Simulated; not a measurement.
# Charge state −2 of V_C in SiC (F-43m)

Wanted: the geometry of V_C at charge −2 in SiC (F-43m), and the states that it brings. We take a cell of 64 host atoms with 1 C taken out.

Calculated with an electronic-structure code; plane-wave PAW DFT, r2SCAN; relaxation and single points of a defect supercell at fixed charge in a uniform background.

## Step 1: Starting point

The cell holds 63 atoms: 32 Si and 31 C. Its edges and angles: a = 8.713 Å, b = 8.713 Å, c = 8.713 Å, α = 90.0°, β = 90.0°, γ = 90.0°. It derives from SiC (space group F-43m). Nearest the centre at fractional (0.375, 0.375, 0.375): Si11 at 1.89 Å, Si18 at 1.89 Å, Si56 at 1.89 Å, Si33 at 1.89 Å, C30 at 3.08 Å, C22 at 3.08 Å, C14 at 3.08 Å, C13 at 3.08 Å. The cell carries charge −2.

The host's dielectric constants go in as inputs: 7.06 for the electrons alone, 10.43 with the ions, computed on the host (DFPT, PBEsol, on the r2SCAN cell), and a cell off the functional's own equilibrium shifts the ionic part.

The cell's shortest repeat is 8.7 Å.

## Step 2: Geometry, r2SCAN

Each atom starts 0.05 Å or so off its site in a random direction: a symmetric start keeps its symmetry, and would miss off-centre moves and Jahn–Teller distortions. Forces are taken at one point at (¼, ¼, ¼). The cell holds 2 electrons more than the neutral one, with a uniform background that keeps it neutral on the whole.

qm2.relax/input.yaml reads:

```yaml
crystal:
  lattice:
    - [8.71318497, 0.0, 0.0]
    - [0.0, 0.0, -8.71318497]
    - [0.0, 8.71318497, 0.0]
  atoms:
    - { symbol: Si, position: [0.0, 0.0, 0.0] }
    - { symbol: Si, position: [0.0, 0.25, 0.25] }
    - { symbol: Si, position: [0.25, 0.0, 0.25] }
    - { symbol: Si, position: [0.25, 0.25, 0.0] }
    - { symbol: C, position: [0.125, 0.125, 0.375] }
    - { symbol: C, position: [0.125, 0.375, 0.125] }
    - { symbol: C, position: [0.375, 0.125, 0.125] }
    - { symbol: Si, position: [0.0, 0.0, 0.5] }
    - { symbol: Si, position: [0.0, 0.25, 0.75] }
    - { symbol: Si, position: [0.25, 0.0, 0.75] }
    - { symbol: Si, position: [0.25, 0.25, 0.5] }
    - { symbol: C, position: [0.125, 0.125, 0.875] }
    - { symbol: C, position: [0.125, 0.375, 0.625] }
    - { symbol: C, position: [0.375, 0.125, 0.625] }
    - { symbol: C, position: [0.375, 0.375, 0.875] }
    - { symbol: Si, position: [0.0, 0.5, 0.0] }
    - { symbol: Si, position: [0.0, 0.75, 0.25] }
    - { symbol: Si, position: [0.25, 0.5, 0.25] }
    - { symbol: Si, position: [0.25, 0.75, 0.0] }
    - { symbol: C, position: [0.125, 0.625, 0.375] }
    - { symbol: C, position: [0.125, 0.875, 0.125] }
    - { symbol: C, position: [0.375, 0.625, 0.125] }
    - { symbol: C, position: [0.375, 0.875, 0.375] }
    - { symbol: Si, position: [0.0, 0.5, 0.5] }
    - { symbol: Si, position: [0.0, 0.75, 0.75] }
    - { symbol: Si, position: [0.25, 0.5, 0.75] }
    - { symbol: Si, position: [0.25, 0.75, 0.5] }
    - { symbol: C, position: [0.125, 0.625, 0.875] }
    - { symbol: C, position: [0.125, 0.875, 0.625] }
    - { symbol: C, position: [0.375, 0.625, 0.625] }
    - { symbol: C, position: [0.375, 0.875, 0.875] }
    - { symbol: Si, position: [0.5, 0.0, 0.0] }
    - { symbol: Si, position: [0.5, 0.25, 0.25] }
    - { symbol: Si, position: [0.75, 0.0, 0.25] }
    - { symbol: Si, position: [0.75, 0.25, 0.0] }
    - { symbol: C, position: [0.625, 0.125, 0.375] }
    - { symbol: C, position: [0.625, 0.375, 0.125] }
    - { symbol: C, position: [0.875, 0.125, 0.125] }
    - { symbol: C, position: [0.875, 0.375, 0.375] }
    - { symbol: Si, position: [0.5, 0.0, 0.5] }
    - { symbol: Si, position: [0.5, 0.25, 0.75] }
    - { symbol: Si, position: [0.75, 0.0, 0.75] }
    - { symbol: Si, position: [0.75, 0.25, 0.5] }
    - { symbol: C, position: [0.625, 0.125, 0.875] }
    - { symbol: C, position: [0.625, 0.375, 0.625] }
    - { symbol: C, position: [0.875, 0.125, 0.625] }
    - { symbol: C, position: [0.875, 0.375, 0.875] }
    - { symbol: Si, position: [0.5, 0.5, 0.0] }
    - { symbol: Si, position: [0.5, 0.75, 0.25] }
    - { symbol: Si, position: [0.75, 0.5, 0.25] }
    - { symbol: Si, position: [0.75, 0.75, 0.0] }
    - { symbol: C, position: [0.625, 0.625, 0.375] }
    - { symbol: C, position: [0.625, 0.875, 0.125] }
    - { symbol: C, position: [0.875, 0.625, 0.125] }
    - { symbol: C, position: [0.875, 0.875, 0.375] }
    - { symbol: Si, position: [0.5, 0.5, 0.5] }
    - { symbol: Si, position: [0.5, 0.75, 0.75] }
    - { symbol: Si, position: [0.75, 0.5, 0.75] }
    - { symbol: Si, position: [0.75, 0.75, 0.5] }
    - { symbol: C, position: [0.625, 0.625, 0.875] }
    - { symbol: C, position: [0.625, 0.875, 0.625] }
    - { symbol: C, position: [0.875, 0.625, 0.625] }
    - { symbol: C, position: [0.875, 0.875, 0.875] }
  host:
    repeats: [2, 2, 2]
    atoms:
      - { symbol: Si, position: [0.0, 0.0, 0.0] }
      - { symbol: Si, position: [0.0, 0.5, 0.5] }
      # ... 6 more atoms of the perfect host
total_charge: -2
basis:
  ecutwfc: 500
  xc_grid: 2
hamiltonian:
  xc: r2scan
  pseudopotentials: { kind: paw, paw: { folder: soft_1 } }
kpoints:
  mp_grid: { grid: [1, 1, 1], shift: [0.25, 0.25, 0.25] }
scf:
  occupations: { method: fixed }
  max_iter: 80
output:
  forces: true
  charged_corrections:
    epsilon: 7.06
    static_epsilon: 10.43
    defect_position: [0.375, 0.375, 0.375]
relax:
  f_tol: 0.02
  max_steps: 80
  random_displacement: { amplitude: 0.05, seed: 3978 }
checkpoint:
  write: "../qm2.relax.run"
  compress: false
  write_wavefunctions: true
  write_every: 100000
```

On the command line:

```console
$ dft run input.yaml --threads 8 --pin off --max-ram 15073MiB --backend cpu --events-out ev --progress --plain --runs-dir out
```

Numbers of over 12 decimals in the logs are rounded to 6 here.

What it wrote:

```text
[... repeated set-up lines and file paths are left out, and long positions are rounded to six places ...]
Engine: dft, aarch64-unknown-linux-gnu
Pseudopotentials: kind: paw
Pseudopotential: Si, paw, valence charge 4, recommended cutoff 500 eV (meta_gga), soft_1/Si.paw
Pseudopotential: C, paw, valence charge 4, recommended cutoff 500 eV (meta_gga), soft_1/C.paw
Functional definition: r2SCAN
  parameter k0 = 0.174
  parameter k1 = 0.065
  parameter a1 = 4.9479
  exchange = r2scan_x(k0 = k0, k1 = k1, a1 = a1)
  correlation = r2scan_c
Crystal: 63 atoms, lattice volume = 661.501 Å³
Basis set: ecut = 500 eV, 16831 PW (Γ), exchange–correlation on 128×128×128 points (8 copies of the dense FFT grid, shifted against one another)
Bands: 190, of which v1, the nominal top of the filled ones, is band 127 counted from 1 (126 counted from 0)
Symmetry: 1 space group operations
k-points: 1
Non-local potential: Si, projectors of the file, l = 0: 2, l = 1: 2, l = 2: 1
Non-local potential: C, projectors of the file, l = 0: 2, l = 1: 2, l = 2: 1
PAW form: soft (Blöchl's): semilocal exchange-correlation on the pseudo side does not see the compensation charge
PAW frozen core: Si, regenerated for the run's functional (the file was generated under x = pbe(κ = 0.804, μ = 0.219515), c = pbe(β = 0.066725))
PAW frozen core: C, regenerated for the run's functional (the file was generated under x = pbe(κ = 0.804, μ = 0.219515), c = pbe(β = 0.066725))
PAW one-centre angular grid: Si, 302 points (default); XC on 160 Gauss nodes
PAW one-centre angular grid: C, 302 points (default); XC on 219 of its mesh's 2255 points in the sphere
Initial density: superposition of atomic densities (chi_scale 0.1, normalization cell, long waves kept (reshape's long-wave potential 0.09 eV rms))
Initial wavefunctions: pseudopotential atomic-orbital guess
Functional: x = r2scan, c = r2scan; τ floored in thin density (d = 2e-4 eV/Å³)
SCF iter   1: F=—  HF=-28271.267441 eV  |F-HF|=—  |Δ(HF+E_count)|=         —  Δρ=1.27e-1  dr2=1.32e2  dr2_τ=1.58e1  ethr=3.10e-3  ⟨swp⟩=5.0  Hψ=661  notcnv=0  defer=59
preconditioner: auto → Resta (q_TF=auto, 2.326 Å⁻¹)  ε∞=3.9  [insulator: Δε(μ)=0.240 eV  Ē_g=13.427 eV  n_scr=146 (ndim 8)  ℏωp=23.0 eV  f_vac=0.000  ε∞_Penn≈3.9]
SCF iter   2: F=—  HF=-28239.575717 eV  |F-HF|=—  |Δ(HF+E_count)|=    3.17e1  Δρ=4.72e-2  dr2=1.37e1  dr2_τ=1.49e0  ethr=3.10e-3  ⟨swp⟩=4.0  Hψ=440  notcnv=0  defer=59
SCF iter   3: F=—  HF=-28240.434725 eV  |F-HF|=—  |Δ(HF+E_count)|=   8.59e-1  Δρ=1.93e-2  dr2=2.64e0  dr2_τ=5.56e-2  ethr=3.10e-3  ⟨swp⟩=3.0  Hψ=304  notcnv=0  defer=59
SCF iter   4: F=—  HF=-28240.795348 eV  |F-HF|=—  |Δ(HF+E_count)|=   3.61e-1  Δρ=9.85e-3  dr2=2.73e0  dr2_τ=2.61e-2  ethr=1.04e-3  ⟨swp⟩=3.0  Hψ=206  notcnv=0  defer=59
SCF iter   5: F=—  HF=-28240.612276 eV  |F-HF|=—  |Δ(HF+E_count)|=   1.83e-1  Δρ=2.39e-3  dr2=8.91e-2  dr2_τ=1.41e-3  ethr=1.04e-3  ⟨swp⟩=3.0  Hψ=209  notcnv=0  defer=61
SCF iter   6: F=—  HF=-28240.600215 eV  |F-HF|=—  |Δ(HF+E_count)|=   1.21e-2  Δρ=1.27e-3  dr2=2.01e-2  dr2_τ=2.59e-4  ethr=3.51e-5  ⟨swp⟩=3.0  Hψ=208  notcnv=0  defer=61
SCF iter   7: F=—  HF=-28240.600197 eV  |F-HF|=—  |Δ(HF+E_count)|=   1.79e-5  Δρ=1.18e-3  dr2=2.16e-2  dr2_τ=2.45e-4  ethr=7.93e-6  ⟨swp⟩=4.0  Hψ=260  notcnv=0  defer=61
SCF iter   8: F=—  HF=-28240.598782 eV  |F-HF|=—  |Δ(HF+E_count)|=   1.41e-3  Δρ=5.33e-4  dr2=4.65e-3  dr2_τ=7.47e-5  ethr=7.93e-6  ⟨swp⟩=4.0  Hψ=227  notcnv=0  defer=61
SCF iter   9: F=—  HF=-28240.598886 eV  |F-HF|=—  |Δ(HF+E_count)|=   1.03e-4  Δρ=1.09e-4  dr2=1.25e-4  dr2_τ=1.95e-6  ethr=1.83e-6  ⟨swp⟩=1.0  Hψ=190  notcnv=0  defer=61
SCF iter  10: F=—  HF=-28240.598899 eV  |F-HF|=—  |Δ(HF+E_count)|=   1.34e-5  Δρ=4.29e-5  dr2=2.27e-5  dr2_τ=7.33e-7  ethr=4.93e-8  ⟨swp⟩=2.0  Hψ=250  notcnv=0  defer=61
SCF iter  11: F=-28240.598898 eV  HF=-28240.598899 eV  |F-HF|=1.87e-7  |Δ(HF+E_count)|=   6.81e-7  Δρ=8.81e-6  dr2=6.27e-7  dr2_τ=3.46e-8  ethr=3.94e-9  ⟨swp⟩=4.0  Hψ=568  notcnv=0
SCF 1 converged in 11 iterations: F = -28240.598898 eV  dr2 = 6.27e-7
  greatest PAW one-centre occupation: 0.668 electrons in one spin orbital (limit 2), on the C atom at site 46 (counted from 0), in its partial waves of l = 0
relax step   1: F+E_penalty+E_count = -28240.59889837 eV  Δ(F+E_penalty+E_count) = +0.000e0 eV  max|allowed force component| = 2.339e0 eV/Å  Δτ_max = 0.0000 Å  (11 SCF iters, dr2 threshold 1.00e-5 eV, accepted)
[... the SCF cycles and remarks between the steps are left out from here to the last step ...]
relax step   2: F+E_penalty+E_count = -28242.23729992 eV  Δ(F+E_penalty+E_count) = -1.638e0 eV  max|allowed force component| = 1.144e0 eV/Å  Δτ_max = 0.1096 Å  (6 SCF iters, dr2 threshold 1.00e-4 eV, accepted)
relax step   3: F+E_penalty+E_count = -28243.06186571 eV  Δ(F+E_penalty+E_count) = -8.246e-1 eV  max|allowed force component| = 3.663e-1 eV/Å  Δτ_max = 0.1421 Å  (6 SCF iters, dr2 threshold 8.18e-5 eV, accepted)
relax step   4: F+E_penalty+E_count = -28243.16496074 eV  Δ(F+E_penalty+E_count) = -1.031e-1 eV  max|allowed force component| = 3.888e-1 eV/Å  Δτ_max = 0.0420 Å  (5 SCF iters, dr2 threshold 1.37e-5 eV, accepted)
relax step   5: F+E_penalty+E_count = -28243.22816273 eV  Δ(F+E_penalty+E_count) = -6.320e-2 eV  max|allowed force component| = 3.877e-1 eV/Å  Δτ_max = 0.0684 Å  (5 SCF iters, dr2 threshold 1.55e-5 eV, accepted)
relax step   6: F+E_penalty+E_count = -28243.27623645 eV  Δ(F+E_penalty+E_count) = -4.807e-2 eV  max|allowed force component| = 8.994e-1 eV/Å  Δτ_max = 0.1571 Å  (6 SCF iters, dr2 threshold 1.00e-4 eV, accepted)
relax step   7: F+E_penalty+E_count = -28243.36644896 eV  Δ(F+E_penalty+E_count) = -9.021e-2 eV  max|allowed force component| = 5.611e-1 eV/Å  Δτ_max = 0.0404 Å  (4 SCF iters, dr2 threshold 1.00e-4 eV, accepted)
relax step   8: F+E_penalty+E_count = -28243.47666292 eV  Δ(F+E_penalty+E_count) = -1.102e-1 eV  max|allowed force component| = 2.847e-1 eV/Å  Δτ_max = 0.2000 Å  (6 SCF iters, dr2 threshold 1.00e-4 eV, accepted)
relax step   9: F+E_penalty+E_count = -28243.49084008 eV  Δ(F+E_penalty+E_count) = -1.418e-2 eV  max|allowed force component| = 1.540e-1 eV/Å  Δτ_max = 0.0258 Å  (4 SCF iters, dr2 threshold 2.09e-5 eV, accepted)
relax step  10: F+E_penalty+E_count = -28243.49562778 eV  Δ(F+E_penalty+E_count) = -4.788e-3 eV  max|allowed force component| = 3.264e-2 eV/Å  Δτ_max = 0.0229 Å  (4 SCF iters, dr2 threshold 6.11e-6 eV, accepted)
relax step  11: F+E_penalty+E_count = -28243.49593738 eV  Δ(F+E_penalty+E_count) = -3.096e-4 eV  max|allowed force component| = 2.146e-2 eV/Å  Δτ_max = 0.0050 Å  (5 SCF iters, accepted)
relax step  12: F+E_penalty+E_count = -28243.49469068 eV  Δ(F+E_penalty+E_count) = +1.247e-3 eV  max|allowed force component| = 9.366e-2 eV/Å  Δτ_max = 0.0134 Å  (5 SCF iters, rejected (line search))
SCF iter   1: F=—  HF=-28243.495677 eV  |F-HF|=—  |Δ(HF+E_count)|=         —  Δρ=4.17e-4  dr2=1.23e-3  dr2_τ=4.59e-4  ethr=4.76e-6  ⟨swp⟩=5.0  Hψ=371  notcnv=0  defer=61
SCF iter   2: F=—  HF=-28243.495694 eV  |F-HF|=—  |Δ(HF+E_count)|=   1.68e-5  Δρ=2.19e-4  dr2=2.79e-4  dr2_τ=2.82e-6  ethr=4.82e-7  ⟨swp⟩=3.0  Hψ=298  notcnv=0  defer=61
SCF iter   3: F=—  HF=-28243.495691 eV  |F-HF|=—  |Δ(HF+E_count)|=   2.75e-6  Δρ=4.28e-5  dr2=9.87e-6  dr2_τ=1.14e-6  ethr=1.10e-7  ⟨swp⟩=2.0  Hψ=227  notcnv=0  defer=61
SCF iter   4: F=—  HF=-28243.496037 eV  |F-HF|=—  |Δ(HF+E_count)|=   3.46e-4  Δρ=9.15e-6  dr2=4.57e-7  dr2_τ=2.78e-8  ethr=3.88e-9  ⟨swp⟩=2.0  Hψ=239  notcnv=0  defer=60
SCF iter   5: F=-28243.496038 eV  HF=-28243.496038 eV  |F-HF|=1.59e-8  |Δ(HF+E_count)|=   2.72e-7  Δρ=2.57e-6  dr2=5.01e-8  dr2_τ=5.58e-9  ethr=3.94e-11  ⟨swp⟩=5.0  Hψ=671  notcnv=0
SCF 13 converged in 5 iterations: F = -28243.496038 eV  dr2 = 5.01e-8
relax step  13: F+E_penalty+E_count = -28243.49603750 eV  Δ(F+E_penalty+E_count) = -1.001e-4 eV  max|allowed force component| = 5.418e-3 eV/Å  Δτ_max = 0.0028 Å  (5 SCF iters, accepted)
NSCF: frozen V_eff on 1 k-points
the band table was solved once a step of the walk had ended and its energy, with any forces and stress, was formed, with the checks that follow a solve (1083 applications of the Hamiltonian). They found nothing against the state; [...]
iter 1 solved again at ethr=1.97e-11 eV; its pass at ethr=3.10e-3 eV (dr2=5.01e-8 eV) is discarded
SCF iter   1: F=—  HF=-28243.496038 eV  |F-HF|=—  |Δ(HF+E_count)|=         —  Δρ=2.57e-6  dr2=5.01e-8  dr2_τ=5.58e-9  ethr=1.97e-11  ⟨swp⟩=1.0  Hψ=529  notcnv=0
SCF iter   2: F=-28243.496038 eV  HF=-28243.496038 eV  |F-HF|=4.68e-9  |Δ(HF+E_count)|=  5.38e-10  Δρ=1.13e-6  dr2=6.96e-9  dr2_τ=5.36e-10  ethr=1.97e-11  ⟨swp⟩=4.0  Hψ=462  notcnv=0
SCF 14 converged in 2 iterations: F = -28243.496038 eV  dr2 = 6.96e-9
NSCF: frozen V_eff on 1 k-points
the band table was solved once a step of the walk had ended and its energy, with any forces and stress, was formed, with the checks that follow a solve (690 applications of the Hamiltonian). They found nothing against the state; [...]
SCF converged after 2 iterations
Free energy (F): -28243.496038 eV
Harris-Foulkes:  -28243.496038 eV  (|F-HF|=4.68e-9)
Internal energy: -28243.496038 eV  (E = F + TS)
E sigma→0 (E₀):  -28243.496038 eV
Fermi energy:    10.743988 eV
--- Per-component energies (eV) ---
  E_band       = 801.988127
  E_kinetic    = 4214.137813
  E_local      = -3023.154408  (includes V_loc(G=0)·N_el)
  E_nonlocal   = 1391.676189
  E_hartree    = 1034.200563
  E_xc         = -3215.754199
  E_vxc        = -3729.562240  (∫ρ·V_xc dr)
  E_paw        = -19736.713811  (= ΣΔE_a)
  E_vpaw       = -293.041142  (= ΣTr[D̂ρ^β])
  E_aug_tail   = 0.000468  (compensation charges beyond the density's cutoff)
  E_vtau       = 173.530185  (kinetic-family band-sum trace: ∫τ·v_τ [+ j·A + Jᵃ·Aᵃ] dr)
  E_ewald      = -8904.674803
  E_core_change = -3.213850  (= ΣΔE_core)
  E_smearing   = -0.000000  (= −TS)
  E_closure    = -0.000000  (closes the sum)
  E_deformation_potential = -35.786614  (in the stress; not in F)
  Σ components = -28243.496038   (vs F -28243.496038, Δ=0.00e0)
--- Forces (eV/Å), atoms counted from 1 ---
  atom   1  Si     0.00098683     0.00062986     0.00006611
  atom   2  Si     0.00069569     0.00103884    -0.00012940
  [... 2 atoms left out ...]
  atom   5  C     -0.00088938     0.00028315     0.00125862
  atom   6  C     -0.00461886    -0.00533651     0.00086513
  [... 4 atoms left out ...]
  atom  11  Si     0.00062970     0.00280102     0.00263879
  [... 1 atom left out ...]
  atom  13  C      0.00071334    -0.00132760     0.00085534
  atom  14  C     -0.00006111     0.00055074     0.00074135
  [... 3 atoms left out ...]
  atom  18  Si    -0.00002677     0.00148077    -0.00216451
  [... 3 atoms left out ...]
  atom  22  C     -0.00018861    -0.00194848    -0.00324412
  [... 7 atoms left out ...]
  atom  30  C     -0.00047515    -0.00162768     0.00070029
  [... 2 atoms left out ...]
  atom  33  Si     0.00263339     0.00123613     0.00047983
  [... 22 atoms left out ...]
  atom  56  Si     0.00376537     0.00163043     0.00095347
  [... 7 atoms left out ...]
  max |Σ_I F_I| component: 5.11e-3 eV/Å
--- Charged-cell corrections in eV (Makov–Payne, q = -2.000 e, ε = 10.430) ---
  F (periodic)     = -28243.496038  (uncorrected; the corrections below are reported, never added to it)
  E_corr1          = +0.899136  (monopole, q²α_M/2εL)
  F Makov-Payne    = -28242.596901  (F + E_corr1; no measured alignment; for a localised charge, not one spread in a band: unchecked)
  no potential alignment in this run, which stands beside a crystal: run the host's input off dft write-host-input, and read the two finished runs by dft place-levels (neither reads a slab, a wire or a sheet, whose cell leaves a vacuum)
--- Band table (eV) ---
  k-point 0: bands = ["-6.6278", "-5.8472", "-5.8019", "-5.7274", [... 182 left out ...] "17.8140", "17.8470", "17.9297", "17.9413"]
--- Relaxed structure (13 steps of the walk, 12 accepted, 0 SCFs on fresh bases) ---
  F+E_penalty+E_count = -28243.49603750 eV   max|allowed force component| = 5.418e-3 eV/Å
  atoms:
    - { symbol: Si, position: [0.001514, -0.001717, 0.000129] }
    - { symbol: Si, position: [0.001828, 0.249151, 0.248200] }
    [... 2 atoms left out ...]
    - { symbol: C, position: [0.119796, 0.118662, 0.373380] }
    - { symbol: C, position: [0.129429, 0.370327, 0.128038] }
    [... 4 atoms left out ...]
    - { symbol: Si, position: [0.237321, 0.261619, 0.488478] }
    [... 1 atom left out ...]
    - { symbol: C, position: [0.119974, 0.375496, 0.630642] }
    - { symbol: C, position: [0.371997, 0.131185, 0.618360] }
    [... 3 atoms left out ...]
    - { symbol: Si, position: [0.290022, 0.453093, 0.288616] }
    [... 3 atoms left out ...]
    - { symbol: C, position: [0.380986, 0.619976, 0.128792] }
    [... 7 atoms left out ...]
    - { symbol: C, position: [0.374807, 0.629695, 0.629317] }
    [... 2 atoms left out ...]
    - { symbol: Si, position: [0.489871, 0.261597, 0.235925] }
    [... 22 atoms left out ...]
    - { symbol: Si, position: [0.492649, 0.508115, 0.491281] }
    [... 7 atoms left out ...]
```

Run time: 1.7 min. Hardware: 8 threads of Arm Neoverse N1, shared host; peak memory 1.3 GiB.

The steps of the relaxation:

```
step  energy less that of the first step (eV)  largest force component (eV/Å)
   1                                   0.0000                          2.3386
   2                                  -1.6384                          1.1443
   3                                  -2.4630                          0.3663
   4                                  -2.5661                          0.3888
   5                                  -2.6293                          0.3877
   6                                  -2.6773                          0.8994
   7                                  -2.7676                          0.5611
   8                                  -2.8778                          0.2847
   9                                  -2.8919                          0.1540
  10                                  -2.8967                          0.0326
  11                                  -2.8970                          0.0215
  12                                  -2.8958                          0.0937
  13                                  -2.8971                          0.0054
```

Relaxation step 12 was tried and not accepted.

The atoms that moved most (Å, from the sites as typed, ahead of the random displacement, the mean shift of all atoms taken out):

```
atom      dx      dy      dz  length
Si18   0.343   0.342   0.406   0.632
Si11  -0.117  -0.094  -0.104   0.182
Si33  -0.094  -0.117  -0.104   0.182
Si56  -0.070  -0.070  -0.074   0.123
 C36  -0.052  -0.032  -0.057   0.083
 C14  -0.032  -0.052  -0.057   0.083
 C37   0.055  -0.050  -0.007   0.075
 C13  -0.050   0.055  -0.007   0.075
```

The largest force component ends at 0.0054 eV/Å, within the tolerance of 0.02 eV/Å. The energy fell by 2.90 eV, counted from the randomly displaced start.

Neighbours of the ideal centre at the end:

```
atom  distance (Å)
Si18         1.256
Si11         1.842
Si56         1.850
Si33         1.856
 C14         3.002
 C36         3.010
 C20         3.018
 C22         3.027
 C45         3.035
  C6         3.035
```

Among the atoms that came to bonding distance: Si11–Si18 2.45 Å (from 3.08); Si33–Si18 2.45 Å (from 3.08); Si56–Si18 2.54 Å (from 3.08).

[end of part 1 of 2]

[Logs are printed without paths, hosts, clocks, repeated set-up lines and the standing remarks that a program may print on its own settings, such as how far it seeks lower states.]

[Hosts, paths, dates, database ids (printed as entryN), source tags and the programs' standing remarks are cut or masked in the printed files.]

[A defect's name tells the site on which it was built; relaxed atoms can leave that site.]

[For some hosts the program warned that the k-mesh of the response run may be too coarse for force constants and the static dielectric constant; such warnings are not shown here.]
